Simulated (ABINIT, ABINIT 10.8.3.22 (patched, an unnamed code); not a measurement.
# Quasiparticle gap of Ca2Sn (Fm-3m) in ABINIT

Aim: the G0W0 gap of Ca2Sn (Fm-3m) on PBEsol, step by step.

Program: ABINIT 10.8.3.22 (patched build). Level of theory: PBEsol and many-body steps on it, plane waves. Results are calculated unless marked as measured.

Report form: the programs' logs are mostly left out.

## Step 1: The structure

The structure is cubic, space group Fm-3m (No. 225). The conventional cell has a = 7.561 Å, b = 7.561 Å, c = 7.561 Å, α = 90.00°, β = 90.00°, γ = 90.00°. Nearest to Ca lie 4 Sn at 3.27 Å. Sn has 8 Ca at 3.27 Å nearest. Farther neighbours are not listed.

The cell and positions are those that the Materials Project relaxed with its own functionals (PBE, PBE+U or r2SCAN), kept fixed.

## Step 2: Ground state

This step: ABINIT 10.8.3.22 (patched build); DFT, PBEsol, plane waves, norm-conserving pseudopotentials.

The ground-state density comes first.

Contents of run.abi:

```
acell 3*1.0 Angstrom
rprim 
  0.000000000000 3.780530860000 3.780530860000
  3.780530860000 0.000000000000 3.780530860000
  3.780530860000 3.780530860000 0.000000000000
ntypat 2
znucl 20 50
natom 3
typat 1 1 2
xred 
  0.750000000000 0.750000000000 0.750000000000
  0.250000000000 0.250000000000 0.250000000000
  0.000000000000 0.000000000000 0.000000000000
pp_dirpath "pseudos"
pseudos "Ca.upf, Sn.upf"
ecut 32
ngkpt 6 6 6
nshiftk 1
shiftk 0 0 0
kptopt 1
chksymbreak 0
nband 22
occopt 1
tolvrs 1e-10
nstep 60
prtwf 0
optforces 0
optstress 0
indata_prefix "in"
outdata_prefix "out"
tmpdata_prefix "tmp"
```

On the command line:

```console
$ abinit run.abi > log
```

Run time: 1.7 min. Hardware: 1 MPI rank of Arm Neoverse V2, shared host; peak memory 0.13 GiB.

Numbers from this step:

```
total energy               : -4244.5748 eV
gap                        : 0.6313 eV
k of the valence top       : 0.5, 0, 0
k of the conduction bottom : 0.5, 0.5, 0
least direct gap           : 0.6953 eV
```

The gap is indirect, with the least direct gap 0.06 eV higher.

## Step 3: Empty states on the mesh, 2×2×2 mesh, 76 bands

The sums over transitions need many empty states on a uniform mesh; this step solves for them.

Changes to run.abi since step 2:

```diff
@@ -16,3 +16,3 @@
 ecut 32
-ngkpt 6 6 6
+ngkpt 2 2 2
 nshiftk 1
@@ -21,9 +21,10 @@
 chksymbreak 0
-nband 22
-occopt 1
-tolvrs 1e-10
+iscf -2
+irdden 1
+istwfk *1
+nband 76
+nbdbuf 6
+tolwfr 1e-09
 nstep 60
-prtwf 0
-optforces 0
-optstress 0
+prtvol 0
 indata_prefix "in"
```

On the command line:

```console
$ abinit run.abi > log
```

Elapsed: 37 s, on 1 MPI rank; peak memory 0.1 GiB.

Numbers from this step:

```yaml
gap: 0.6313 eV
k_of_the_valence_top: 0.5, 0, 0
k_of_the_conduction_bottom: 0.5, 0.5, 0
least_direct_gap: 0.6953 eV
k_points_computed: 3
lowest_point_of_the_top_converged_band_above_the_valence_top: 28.51 eV
```

On this mesh the gap is 0.631 eV.

## Step 4: Screening, 2×2×2 mesh, 70 bands, screening to 98 eV

The RPA dielectric matrix is built and inverted for each q.

This step: RPA screening on PBEsol, plane waves, norm-conserving pseudopotentials.

Changes to run.abi since step 3:

```diff
@@ -21,10 +21,11 @@
 chksymbreak 0
-iscf -2
-irdden 1
 istwfk *1
-nband 76
-nbdbuf 6
-tolwfr 1e-09
-nstep 60
-prtvol 0
+occopt 1
+irdwfk 1
+optdriver 3
+nband 70
+ecuteps 3.6
+inclvkb 2
+awtr 1
+symchi 1
 indata_prefix "in"
```

On the command line:

```console
$ abinit run.abi > log
```

The job ended after 15 s (1 MPI rank; peak memory 0.27 GiB).

Numbers from this step:

| Property | Result |
| --- | --- |
| ε∞ with local fields, on this mesh, along the program's q direction | 46.29 |
| the same without local fields | 59.82 |
| plasma frequency | 20.83 eV |
| plane waves in the screening matrix | 259 |

Local fields lower ε∞ by 23 %. On a Γ-centred mesh this coarse the value itself is usually too large, while a short band sum pulls it down.

## Step 5: Self-energy, 2×2×2 mesh, 70 bands, screening to 98 eV

The self-energy is evaluated for the states that the input lists, and the levels follow from it, in one-shot runs by the linearised quasiparticle equation.

This step: G0W0 on PBEsol, plane waves, norm-conserving pseudopotentials.

Changes to run.abi since step 4:

```diff
@@ -24,8 +24,19 @@
 irdwfk 1
-optdriver 3
+optdriver 4
 nband 70
+gwcalctyp 0
+ecutsigx 32
+symsigma 1
+nkptgw 3
+kptgw 
+  0.5000000000 0.0000000000 0.0000000000
+  0.5000000000 0.5000000000 0.0000000000
+  0.0000000000 0.0000000000 0.0000000000
+bdgw 
+  16 19
+  16 19
+  15 20
 ecuteps 3.6
-inclvkb 2
-awtr 1
-symchi 1
+irdscr 1
+ppmodel 1
 indata_prefix "in"
```

On the command line:

```console
$ abinit run.abi > log
```

Elapsed: 14 s, on 1 MPI rank; peak memory 0.32 GiB.

This step gave:

```
G0W0 gap on the points computed              : 1.102 eV
starting gap on the mesh                     : 0.6313 eV
k of the valence top                         : 0.5, 0, 0
k of the conduction bottom                   : 0.5, 0.5, 0
Z at the valence top                         : 0.773
Z at the conduction bottom                   : 0.781
least direct G0W0 gap on the computed points : 1.385 eV
```

The gap on the mesh goes from 0.63 eV to 1.10 eV, a correction of +0.47 eV.

Limits: finite bands, cutoff and mesh; exchange with frozen shells missing; no spin-orbit coupling; coarse k mesh. v1 is the top filled band, c1 the lowest empty one. Levels before and after the correction, in eV, zero at the valence-band top of each column:

```
           conduction bottom  valence top
Kohn-Sham               0.63         0.00
     G0W0               1.10         0.00
```

```
                       level  energy (eV)
Kohn-Sham    (0.5 0 0) v2-v1        0.000
Kohn-Sham    (0.5 0 0) c1-c2        2.299
Kohn-Sham  (0.5 0.5 0) v2-v1       -0.064
Kohn-Sham     (0.5 0.5 0) c1        0.631
Kohn-Sham     (0.5 0.5 0) c2        1.515
     G0W0    (0.5 0 0) v2-v1        0.000
     G0W0    (0.5 0 0) c1-c2        3.289
     G0W0  (0.5 0.5 0) v2-v1       -0.283
     G0W0     (0.5 0.5 0) c1        1.102
     G0W0     (0.5 0.5 0) c2        2.429
```

## Step 6: Where the time went

Times are wall times on 1 MPI rank of Arm Neoverse V2, shared host, good to a factor of about two.

```
                    step     time  share  memory (GiB)
            ground state  1.7 min   61 %          0.13
empty states on the mesh     37 s   22 %           0.1
               screening     15 s    9 %          0.27
             self-energy     14 s    8 %          0.32
```

## Step 7: Results

```
PBEsol gap           : 0.63 eV, indirect
G0W0 gap on the mesh : 1.10 eV
GW settings          : 2×2×2 mesh, 70 bands, screening to 98 eV, Godby-Needs plasmon pole
known limits         : not at the basis limit; exchange with frozen shells missing; mesh may overstate the screening; no spin-orbit coupling; coarse k mesh
```

In words: G0W0 moves the gap on the mesh from 0.63 eV to 1.10 eV (+0.47 eV), with Z of 0.77 and 0.78 at the edges. Local fields lower the RPA ε∞ on this mesh from 59.82 to 46.29; a Γ-centred mesh this coarse tends to raise both, most where the direct gap is narrow, while a short band sum lowers them. The dearest step here is «ground state». Bands and cutoff are finite, so the gap is not at the basis limit. The miss can reach some tenths of an eV and take either sign; the mesh is an error of its own. The 2×2×2 mesh is coarse for this cell, which bears on the long-range parts of exchange and screening. The norm-conserving file of at least one element keeps a d shell over frozen s and p shells of the same row. Exchange with those shells is missing from the self-energy, an error of 0.3 to 0.9 eV in cases checked, whose sign depends on which edge lies on those atoms. The RPA ε∞ on this mesh reaches over 25; with a narrow direct gap a coarse mesh can overstate it, and the correction is then too small. The many-body steps are scalar-relativistic: spin-orbit coupling is not in them.

[Paths, hosts, dates, memory and timing lines, banners, echoed tables and standing remarks are left out of the program output.]

[Logs are printed without paths, hosts, clocks, repeated set-up lines and the standing remarks that a program may print on its own settings, such as how far it seeks lower states.]

[Runs of the session that timed out or met a known fault of the program may be left out.]

[Hosts, paths, dates, database ids (printed as entryN), source tags and the programs' standing remarks are cut or masked in the printed files.]

[G0W0 gaps are taken among the corrected bands and points alone; a level outside them can change the order at an edge.]

[Where the unnamed code stands beside ABINIT at settings called matched, ABINIT's density can come from a denser mesh and the files from another edition; pairs whose starting gaps differed by over 0.03 eV were left out, so agreement reads better than it is.]
